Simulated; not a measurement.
# Bands by layer and vacuum level of monolayer CrBrO

Wanted: the bands by layer, the work function or ionisation potential, and valence spectra of monolayer CrBrO.

Main program and level: unnamed code; DFT, r2SCAN+U, plane-wave PAW, default files, scalar-relativistic.

### Step 1. The starting structure

Symmetry: Pmmn, No. 59, orthorhombic system. The conventional cell has a = 3.232 Å, b = 3.863 Å, c = 8.360 Å, α = 90.00°, β = 90.00°, γ = 90.00°. Nearest to Br lie 2 Cr at 2.44 Å. Cr has 4 O at 1.98 to 2.01 Å and 2 Br at 2.44 Å nearest. Nearest to O lie 4 Cr at 1.98 to 2.01 Å. Farther neighbours and most contacts between anions are not listed.

### Step 2. The crystal that the slab is cut from

The crystal itself, as given and without relaxation, is the reference for what the surface changes.

File input.yaml:

```yaml
crystal:
  lattice:
    - [3.232, 0.0, 0.0]
    - [0.0, 3.863, 0.0]
    - [0.0, 0.0, 8.36]
  atoms:
    - { symbol: Br, position: [0.5, 0.0, 0.68] }
    - { symbol: Br, position: [0.0, 0.5, 0.32] }
    - { symbol: Cr, position: [0.0, 0.0, 0.898], spin: 3.0 }
    - { symbol: Cr, position: [0.5, 0.5, 0.102], spin: 3.0 }
    - { symbol: O, position: [0.5, 0.0, 0.035] }
    - { symbol: O, position: [0.0, 0.5, 0.965] }
magnetization:
  spin_polarized: true
kpoints:
  mp_grid: { grid: [8, 8, 4] }
scf:
  occupations: { method: fermi_dirac, width: 0.02 }
  n_extra_bands: 12
hamiltonian:
  xc: r2scan
  pseudopotentials: { kind: paw }
  hubbard: [{ species: Cr, l: d, u_eff: 1.9 }]
output:
  forces: true
  stress: true
  efg: { contact_densities: true }
  dos:
    projected: true
    de: 0.05
    e_range: [-30, 12]
    nscf_kmesh: { grid: [12, 10, 6] }
```

The run is started by

```sh
$ dft run input.yaml --threads 4 --pin off --max-ram 12288MiB --backend cpu --events-out ev --progress --plain --runs-dir out
```

Numbers of over 12 decimals in the logs are rounded to 6 here.

The log of the run:

```text
Br: projections on atomic orbitals take those of the free atom [Ar 3d10] 4s2 4p5, of charge +0.00 (hamiltonian.pseudopotentials.projection_atoms); the dataset's partial waves leave at most 2.8e-6 of an orbital's norm unspanned inside its sphere
Cr: projections on atomic orbitals take those of the free atom [Ne] 3s2 3p6 3d5 4s1, of charge +0.00 (hamiltonian.pseudopotentials.projection_atoms); the dataset's partial waves leave at most 7.0e-7 of an orbital's norm unspanned inside its sphere
O: projections on atomic orbitals take those of the free atom [He] 2s2 2p4, of charge +0.00 (hamiltonian.pseudopotentials.projection_atoms); the dataset's partial waves leave at most 1.9e-8 of an orbital's norm unspanned inside its sphere
scf.n_extra_bands = 12 over 27 filled bands (N_el = 54.0): the run solves 39 bands
Engine: dft, x86_64-unknown-linux-gnu
Pseudopotentials: kind: paw
Pseudopotential: Br, paw, valence charge 7, recommended cutoff 500 eV (meta_gga), Br.paw
Pseudopotential: Cr, paw, valence charge 14, recommended cutoff 500 eV (meta_gga), Cr.paw
Pseudopotential: O, paw, valence charge 6, recommended cutoff 500 eV (meta_gga), O.paw
Functional definition: r2SCAN
  parameter k0 = 0.174
  parameter k1 = 0.065
  parameter a1 = 4.9479
  exchange = r2scan_x(k0 = k0, k1 = k1, a1 = a1)
  correlation = r2scan_c
Crystal: 6 atoms, lattice volume = 104.376 Å³
Basis set: ecut = 500 eV, 2627 PW (Γ), exchange–correlation on 96×120×256 points (64 copies of the dense FFT grid, shifted against one another)
Bands: 39, of which v1, the nominal top of the filled ones, is band 27 counted from 1 (26 counted from 0)
Symmetry: 8 space group operations
Space group: Pmmn (ITA 59), of the structure as read, at distance tolerance 4.7e-5 Å
Magnetic group: BNS 59.405 (UNI 503), of the structure as read, at distance tolerance 4.7e-5 Å
k-points: 75 of 256
Non-local potential: Br, projectors of the file, l = 0: 2, l = 1: 2, l = 2: 2
Non-local potential: Cr, projectors of the file, l = 0: 3, l = 1: 2, l = 2: 3, l = 3: 1
Non-local potential: O, projectors of the file, l = 0: 2, l = 1: 2, l = 2: 1
PAW form: soft (Blöchl's): semilocal exchange-correlation on the pseudo side does not see the compensation charge
PAW frozen core: Br, regenerated for the run's functional (the file was generated under x = pbe(κ = 0.804, μ = 0.219515), c = pbe(β = 0.066725))
PAW frozen core: Cr, regenerated for the run's functional (the file was generated under x = pbe(κ = 0.804, μ = 0.219515), c = pbe(β = 0.066725))
PAW frozen core: O, regenerated for the run's functional (the file was generated under x = pbe(κ = 0.804, μ = 0.219515), c = pbe(β = 0.066725))
PAW one-centre angular grid: Br, 302 points (default); XC on 160 Gauss nodes
PAW one-centre angular grid: Cr, 590 points (default); XC on 160 Gauss nodes
PAW one-centre angular grid: O, 302 points (default); XC on 160 Gauss nodes
Initial density: superposition of atomic densities (chi_scale 0.1, normalization cell, long waves kept (reshape's long-wave potential 0.02 eV rms))
Starting moments: Σ|m| = 6 μB on 2 of 6 sites
Initial wavefunctions: pseudopotential atomic-orbital guess
Functional: x = r2scan, c = r2scan; τ floored in thin density (d = 2e-4 eV/Å³)
iter 1 solved again at ethr=2.49e-3 eV; its pass at ethr=3.10e-3 eV (dr2=1.34e0 eV) is discarded
SCF iter   1: F=—  HF=-13488.053739 eV  |F-HF|=—  |Δ(HF+E_count)|=         —  Δρ=3.14e-2 (↑3.14e-2 ↓2.67e-2)  dr2=1.36e0  dr2_τ=9.01e-2  dr2_m=4.35e-1  M=6.000 μB ∫|m|=6.834 μB  β_m=1.00  ethr=2.49e-3  ⟨swp⟩=1.1  Hψ=32108  notcnv=0
preconditioner: auto → Kerker (q_TF=auto, 2.444 Å⁻¹)  [metal: Δε(μ)=0.020 eV  Ē_g=12.155 eV  σ=0.020 eV  W_gap=0.24  n_scr=22 (ndim 8)  ℏωp=22.4 eV  f_vac=0.064  D(μ)=0.59/eV (n_scr^D=2)]
spin=Collinear: Kerker preconditioning applied to the charge; magnetization (m = ρ↑ − ρ↓) channel mixes plain (no charge-response kernel on spin).
SCF iter   2: F=—  HF=-13489.992173 eV  |F-HF|=—  |Δ(HF+E_count)|=    1.94e0  Δρ=1.91e-2 (↑1.91e-2 ↓1.43e-2)  dr2=8.55e-1  dr2_τ=1.09e-2  dr2_m=2.07e-2  M=6.000 μB ∫|m|=6.882 μB  β_m=1.00  ethr=2.49e-3  ⟨swp⟩=2.0  Hψ=11701  notcnv=0  κ⁻¹=1.0e0(r=1)
preconditioner: auto → Resta (q_TF=auto, 2.444 Å⁻¹)  ε∞=4.3  [insulator: Δε(μ)=0.265 eV  Ē_g=12.300 eV  σ=0.020 eV  W_gap=1.00  n_scr=22 (ndim 8)  ℏωp=22.4 eV  f_vac=0.063  D(μ)=0.00/eV (n_scr^D=0)  ε∞_Penn≈4.3]
spin=Collinear: Resta preconditioning applied to the charge; magnetization (m = ρ↑ − ρ↓) channel mixes plain (no charge-response kernel on spin).
SCF iter   3: F=—  HF=-13490.737256 eV  |F-HF|=—  |Δ(HF+E_count)|=   7.45e-1  Δρ=1.13e-2 (↑1.13e-2 ↓7.92e-3)  dr2=3.25e-1  dr2_τ=7.62e-3  dr2_m=5.77e-3  M=6.000 μB ∫|m|=6.924 μB  β_m=1.00  ethr=1.58e-3  ⟨swp⟩=2.2  Hψ=10951  notcnv=0  defer=311  κ⁻¹=1.2e-2(r=2)
SCF iter   4: F=—  HF=-13491.043724 eV  |F-HF|=—  |Δ(HF+E_count)|=   3.06e-1  Δρ=6.43e-3 (↑5.07e-3 ↓6.43e-3)  dr2=1.11e-1  dr2_τ=1.61e-3  dr2_m=1.51e-3  M=6.000 μB ∫|m|=6.816 μB  β_m=0.30  ethr=6.02e-4  ⟨swp⟩=2.0  Hψ=7242  notcnv=0  defer=673  κ⁻¹=3.4e-3(r=3)
SCF iter   5: F=—  HF=-13491.220483 eV  |F-HF|=—  |Δ(HF+E_count)|=   1.77e-1  Δρ=3.69e-3 (↑3.69e-3 ↓2.64e-3)  dr2=1.15e-2  dr2_τ=9.05e-4  dr2_m=7.57e-3  M=6.000 μB ∫|m|=6.713 μB  β_m=0.30  ethr=2.05e-4  ⟨swp⟩=2.0  Hψ=8556  notcnv=0  defer=684  κ⁻¹=4.5e-4(r=4)
SCF iter   6: F=—  HF=-13491.336884 eV  |F-HF|=—  |Δ(HF+E_count)|=   1.16e-1  Δρ=3.55e-3 (↑3.55e-3 ↓2.58e-3)  dr2=5.54e-3  dr2_τ=3.33e-4  dr2_m=7.67e-3  M=6.000 μB ∫|m|=6.654 μB  β_m=0.30  ethr=2.14e-5  ⟨swp⟩=2.1  Hψ=9649  notcnv=0  defer=684  κ⁻¹=2.8e-4(r=5)
SCF iter   7: F=—  HF=-13491.403728 eV  |F-HF|=—  |Δ(HF+E_count)|=   6.68e-2  Δρ=2.90e-3 (↑2.02e-3 ↓2.90e-3)  dr2=1.53e-3  dr2_τ=1.84e-4  dr2_m=5.63e-3  M=6.000 μB ∫|m|=6.616 μB  β_m=0.30  ethr=1.03e-5  ⟨swp⟩=2.0  Hψ=10734  notcnv=0  defer=717  κ⁻¹=3.5e-6(r=6)
SCF iter   8: F=—  HF=-13491.438494 eV  |F-HF|=—  |Δ(HF+E_count)|=   3.48e-2  Δρ=3.08e-3 (↑3.08e-3 ↓2.03e-3)  dr2=1.38e-3  dr2_τ=1.71e-4  dr2_m=6.24e-3  M=6.000 μB ∫|m|=6.566 μB  β_m=0.30  ethr=2.83e-6  ⟨swp⟩=2.0  Hψ=10690  notcnv=0  defer=725  κ⁻¹=3.2e-6(r=7)
SCF iter   9: F=—  HF=-13491.459613 eV  |F-HF|=—  |Δ(HF+E_count)|=   2.11e-2  Δρ=3.26e-3 (↑3.26e-3 ↓1.57e-3)  dr2=3.47e-3  dr2_τ=1.33e-4  dr2_m=5.56e-3  M=6.000 μB ∫|m|=6.528 μB  β_m=0.30  ethr=2.56e-6  ⟨swp⟩=2.7  Hψ=9392  notcnv=0  defer=725  κ⁻¹=1.7e-6(r=8)
[...]
SCF iter  12: F=—  HF=-13491.483894 eV  |F-HF|=—  |Δ(HF+E_count)|=   4.62e-3  Δρ=1.83e-3 (↑1.21e-3 ↓1.83e-3)  dr2=5.15e-4  dr2_τ=5.90e-5  dr2_m=2.20e-3  M=6.000 μB ∫|m|=6.454 μB  β_m=0.30  ethr=1.68e-6  ⟨swp⟩=2.1  Hψ=9429  notcnv=0  defer=725  κ⁻¹=2.8e-7(r=8)
SCF iter  13: F=—  HF=-13491.486577 eV  |F-HF|=—  |Δ(HF+E_count)|=   2.68e-3  Δρ=1.58e-3 (↑1.58e-3 ↓1.26e-3)  dr2=1.24e-4  dr2_τ=4.52e-5  dr2_m=1.92e-3  M=6.000 μB ∫|m|=6.434 μB  β_m=1.20  ethr=9.54e-7  ⟨swp⟩=2.1  Hψ=8083  notcnv=0  defer=725
Mixer restart at iter 13: flushing history
spin-set hold released at iteration 13 (site moments contracting): the magnetisation degrees of freedom join the quasi-Newton model from the next iteration; the mixer history was flushed
SCF iter  14: F=—  HF=-13491.489053 eV  |F-HF|=—  |Δ(HF+E_count)|=   2.48e-3  Δρ=4.53e-4 (↑4.53e-4 ↓2.24e-4)  dr2=1.19e-4  dr2_τ=1.74e-5  dr2_m=9.82e-5  M=6.000 μB ∫|m|=6.396 μB  β_m=1.20  ethr=2.30e-7  ⟨swp⟩=2.7  Hψ=9804  notcnv=0  defer=725  κ⁻¹=1.0e0(r=1)
SCF iter  15: F=—  HF=-13491.490500 eV  |F-HF|=—  |Δ(HF+E_count)|=   1.45e-3  Δρ=2.32e-4 (↑2.32e-4 ↓1.02e-4)  dr2=4.53e-5  dr2_τ=1.34e-6  dr2_m=2.06e-5  M=6.000 μB ∫|m|=6.375 μB  β_m=1.20  ethr=2.19e-7  ⟨swp⟩=2.0  Hψ=8877  notcnv=0  defer=725  κ⁻¹=8.2e-2(r=2)
SCF iter  16: F=—  HF=-13491.492104 eV  |F-HF|=—  |Δ(HF+E_count)|=   1.60e-3  Δρ=7.82e-5 (↑7.82e-5 ↓5.57e-5)  dr2=1.02e-5  dr2_τ=4.42e-7  dr2_m=5.27e-7  M=6.000 μB ∫|m|=6.346 μB  β_m=1.20  ethr=8.38e-8  ⟨swp⟩=2.7  Hψ=10894  notcnv=0  defer=725  κ⁻¹=1.6e-2(r=3)
SCF iter  17: F=—  HF=-13491.492325 eV  |F-HF|=—  |Δ(HF+E_count)|=   2.22e-4  Δρ=4.37e-5 (↑4.31e-5 ↓4.37e-5)  dr2=3.33e-6  dr2_τ=1.27e-7  dr2_m=2.68e-7  M=6.000 μB ∫|m|=6.337 μB  β_m=1.20  ethr=1.90e-8  ⟨swp⟩=2.4  Hψ=9274  notcnv=0  defer=725  κ⁻¹=1.7e-3(r=4)
SCF iter  18: F=—  HF=-13491.492348 eV  |F-HF|=—  |Δ(HF+E_count)|=   2.28e-5  Δρ=2.45e-5 (↑2.27e-5 ↓2.45e-5)  dr2=1.10e-6  dr2_τ=4.00e-8  dr2_m=2.00e-8  M=6.000 μB ∫|m|=6.336 μB  β_m=1.20  ethr=6.16e-9  ⟨swp⟩=2.1  Hψ=9032  notcnv=0  defer=725  κ⁻¹=7.3e-4(r=5)
SCF iter  19: F=—  HF=-13491.492360 eV  |F-HF|=—  |Δ(HF+E_count)|=   1.14e-5  Δρ=6.41e-6 (↑4.53e-6 ↓6.41e-6)  dr2=1.22e-7  dr2_τ=1.71e-9  dr2_m=4.33e-9  M=6.000 μB ∫|m|=6.335 μB  β_m=1.20  ethr=2.04e-9  ⟨swp⟩=2.2  Hψ=9191  notcnv=0  defer=725  κ⁻¹=4.3e-5(r=6)
SCF iter  20: F=-13491.492360 eV  HF=-13491.492360 eV  |F-HF|=3.54e-8  |Δ(HF+E_count)|=   2.13e-7  Δρ=3.72e-6 (↑2.86e-6 ↓3.72e-6)  dr2=3.35e-8  dr2_τ=6.07e-10  dr2_m=2.62e-9  M=6.000 μB ∫|m|=6.335 μB  ethr=1.85e-10  ⟨swp⟩=10.6  Hψ=24939  notcnv=0
SCF 1 converged in 20 iterations: F = -13491.492360 eV  dr2 = 3.35e-8
  greatest PAW one-centre occupation: 1.000 electrons in one spin orbital (limit 2), on the Cr atom at site 3 (counted from 0), in its partial waves of l = 0
this state was not tested for a lower state beside it, because the mixer in use, unlike msr1, does not test its closes by its own steps (another_mixer; see scf.mixing.algorithm and scf.lower_state_search)
NSCF: frozen V_eff on 168 k-points
SCF converged after 20 iterations
Magnetization: 6.0000 μB (30.0000 up, 24.0000 down)
Absolute magnetization: 6.3333 μB (∫|ρ↑−ρ↓|, with the PAW one-centre terms)
Spin contamination: 0.0617 ħ² per cell (⟨S²⟩ above its minimum at these occupations)
Per-site moments (μB) at R_I (Å): [(-0.019958, 1.004748), (-0.019958, 1.004748), (2.484176, 0.817043), (2.484176, 0.817043), (-0.013021, 0.817043), (-0.013021, 0.817043)]
Free energy (F): -13491.492360 eV
Harris-Foulkes:  -13491.492360 eV  (|F-HF|=3.54e-8)
Internal energy: -13491.492360 eV  (E = F + TS)
E sigma→0 (E₀):  -13491.492360 eV
Fermi energy:    7.415670 eV
--- Per-component energies (eV) ---
  E_band       = -716.257447
  E_kinetic    = 1304.427222
  E_local      = -8770.653490  (includes V_loc(G=0)·N_el)
  E_nonlocal   = 399.166390
  E_hartree    = 3866.728314
  E_xc         = -922.625645
  E_vxc        = -837.552501  (∫ρ·V_xc dr)
  E_hubbard    = 2.065628  (on-site DFT+U / exact-exchange correction)
  E_vhub       = -4.154080  (the Hubbard potential's part of the band-sum identity)
  E_paw        = -7268.813830  (= ΣΔE_a)
  E_vpaw       = -590.287718  (= ΣTr[D̂ρ^β])
  E_aug_tail   = 0.002455  (compensation charges beyond the density's cutoff)
  E_vtau       = 49.347355  (kinetic-family band-sum trace: ∫τ·v_τ [+ j·A + Jᵃ·Aᵃ] dr)
  E_ewald      = -2100.864479
  E_core_change = -0.924924  (= ΣΔE_core)
  E_smearing   = -0.000000  (= −TS)
  E_closure    = 0.000000  (closes the sum)
  Σ components = -13491.492360   (vs F -13491.492360, Δ=0.00e0)
--- Forces (eV/Å), atoms counted from 1 ---
  atom   1  Br     0.00000000    -0.00000000    -0.59797302
  atom   2  Br     0.00000000     0.00000000     0.59797302
  atom   3  Cr     0.00000000     0.00000000     0.30647842
  atom   4  Cr     0.00000000    -0.00000000    -0.30647842
  atom   5  O      0.00000000     0.00000000     1.38685799
  atom   6  O      0.00000000    -0.00000000    -1.38685799
  max |Σ_I F_I| component: 0.00e0 eV/Å
--- Stress (GPa, compression-positive) ---
        8.713931       0.000000      -0.000000
        0.000000       0.917161       0.000000
       -0.000000       0.000000       6.004384
  P = ⅓ Tr σ = 5.2118 GPa (52.118 kbar)
--- PAW observables at the nuclei: V_zz in 10²¹ V/m², potentials from the cell's mean, atoms counted from 1 ---
  atom   1  Br V_zz =   -21.156420   η = 0.2480   by run symmetry: allowed
            electrostatic potential = -4908.796460 V   contact ρ = 293000.710918 e/Å³   contact ρ_s (e/Å³): all electrons +0.238501, valence +0.321397
  atom   2  Br V_zz =   -21.156420   η = 0.2480   by run symmetry: allowed
            electrostatic potential = -4908.796460 V   contact ρ = 293000.710918 e/Å³   contact ρ_s (e/Å³): all electrons +0.238501, valence +0.321397
  atom   3  Cr V_zz =    +0.621744   η = 0.3150   by run symmetry: allowed
            electrostatic potential = -2855.259797 V   contact ρ = 76241.100515 e/Å³   contact ρ_s (e/Å³): all electrons -1.207729, valence +4.896151
  atom   4  Cr V_zz =    +0.621744   η = 0.3150   by run symmetry: allowed
            electrostatic potential = -2855.259797 V   contact ρ = 76241.100515 e/Å³   contact ρ_s (e/Å³): all electrons -1.207729, valence +4.896151
  atom   5  O  V_zz =    -1.820379   η = 0.0046   by run symmetry: allowed
            electrostatic potential = -622.134822 V   contact ρ = 2151.347144 e/Å³   contact ρ_s (e/Å³): all electrons +0.017095, valence -0.015584
  atom   6  O  V_zz =    -1.820379   η = 0.0046   by run symmetry: allowed
            electrostatic potential = -622.134822 V   contact ρ = 2151.347144 e/Å³   contact ρ_s (e/Å³): all electrons +0.017095, valence -0.015584
--- Band table (eV; the first three rows and the last of 150) ---
  k-point 0 ↑: bands = [... 23 lower, 4.3791, 4.4170, 5.0455, 5.5958, 5.6320, 6.1799, 6.4018, 8.5214, ... 8 higher]
  k-point 1 ↑: bands = [... 23 lower, 4.3370, 4.4137, 5.0922, 5.5366, 5.5809, 6.0534, 6.5231, 8.4721, ... 8 higher]
  k-point 2 ↑: bands = [... 23 lower, 4.2713, 4.4102, 5.1510, 5.4801, 5.5176, 5.9722, 6.5991, 8.4311, ... 8 higher]
  k-point 74 ↓: bands = [... 23 lower, 4.3748, 9.9228, 9.9228, 10.3582, 10.3582, 10.8334, 10.8334, 10.9329, ... 8 higher]
Occupation matrices written to <dir>
```

It took 46 s on 4 threads of Intel Xeon Platinum 8488C (Sapphire Rapids), shared host; peak memory 1.6 GiB; 2.9 min of CPU time.

In the SCF lines HF is the Harris–Foulkes energy and dr2 the Hartree energy of the density residual, in eV; the loop may stop once dr2 is under the threshold and the program's other checks hold. Hψ counts applications of the Hamiltonian.

This step gave:

```
free energy                                    : -13491.4924 eV
Fermi energy                                   : 7.416 eV
magnetization                                  : 6 μB
absolute magnetization                         : 6.333 μB
site moments                                   : -0.01996, -0.01996, 2.484, 2.484, -0.01302, -0.01302 μB
symmetry operations                            : 8
pressure                                       : 5.212 GPa
gap on the k-mesh                              : 1.667 eV
zero of energy                                 : valence-band maximum
share of occupied states in no projected shell : 0.0075 of the occupied states in the window
```

The spectra weight each projected shell by its atomic cross section (Dirac–Hartree–Slater) and angular factor, for linear light with the analyser at 30° from the polarisation. Broadening, on top of any smearing of the DOS itself: a Gaussian of 0.1 eV and a Lorentzian of 0.2 eV plus 0 times the binding energy (full widths), Fermi edge at 20 K. Curves are cut 10 eV under the photon energy, above any shell that the free atom's threshold puts out of reach, or at the lower edge of the window: 11.2 eV at 21.2 eV, 22 eV at 40.8 eV, 22 eV at 1253.6 eV, 22 eV at 1486.7 eV and 22 eV at 5950 eV. Dipole terms alone, which is rough above 3 keV; no background, satellites or final-state effects.

Share of each shell in the spectrum's area (%), by photon energy:

| shell | 21.2 eV | 40.8 eV | 1253.6 eV | 1486.7 eV | 5950 eV |
| --- | --- | --- | --- | --- | --- |
| Br 4s | 0.0 | 0.9 | 24.0 | 26.2 | 50.6 |
| Br 4p | 54.9 | 7.6 | 45.6 | 46.6 | 35.8 |
| Cr 3d | 13.1 | 32.9 | 7.3 | 5.6 | 0.5 |
| O 2s | 0.0 | 5.7 | 19.4 | 18.4 | 11.3 |
| O 2p | 32.0 | 52.7 | 2.6 | 2.1 | 0.3 |

Cross sections used, in Mb an electron:

| shell | 21.2 eV | 40.8 eV | 1253.6 eV | 1486.7 eV | 5950 eV |
| --- | --- | --- | --- | --- | --- |
| Br 4s | - | 0.062 | 0.0017 | 0.0013 | 7.8e-5 |
| Br 4p | 3.2 | 0.20 | 0.0013 | 8.7e-4 | 2.4e-5 |
| Cr 3d | 1.9 | 1.6 | 3.2e-4 | 1.7e-4 | 6.2e-7 |
| O 2s | - | 0.40 | 0.0015 | 9.4e-4 | 1.8e-5 |
| O 2p | 2.7 | 1.6 | 1.2e-4 | 6.3e-5 | 3.1e-7 |

This run is spin-polarised, with a net moment of 6.00 μB a cell.

[end of part 1 of 4]

[Logs are printed without paths, hosts, clocks, repeated set-up lines and the standing remarks that a program may print on its own settings, such as how far it seeks lower states.]

[Hosts, paths, dates, database ids (printed as entryN), source tags and the programs' standing remarks are cut or masked in the printed files.]

[Maps of the electrostatic potential energy from the program leave out the sawtooth potential of an applied field or a dipole correction, so their vacuum need not be flat; work functions include it.]
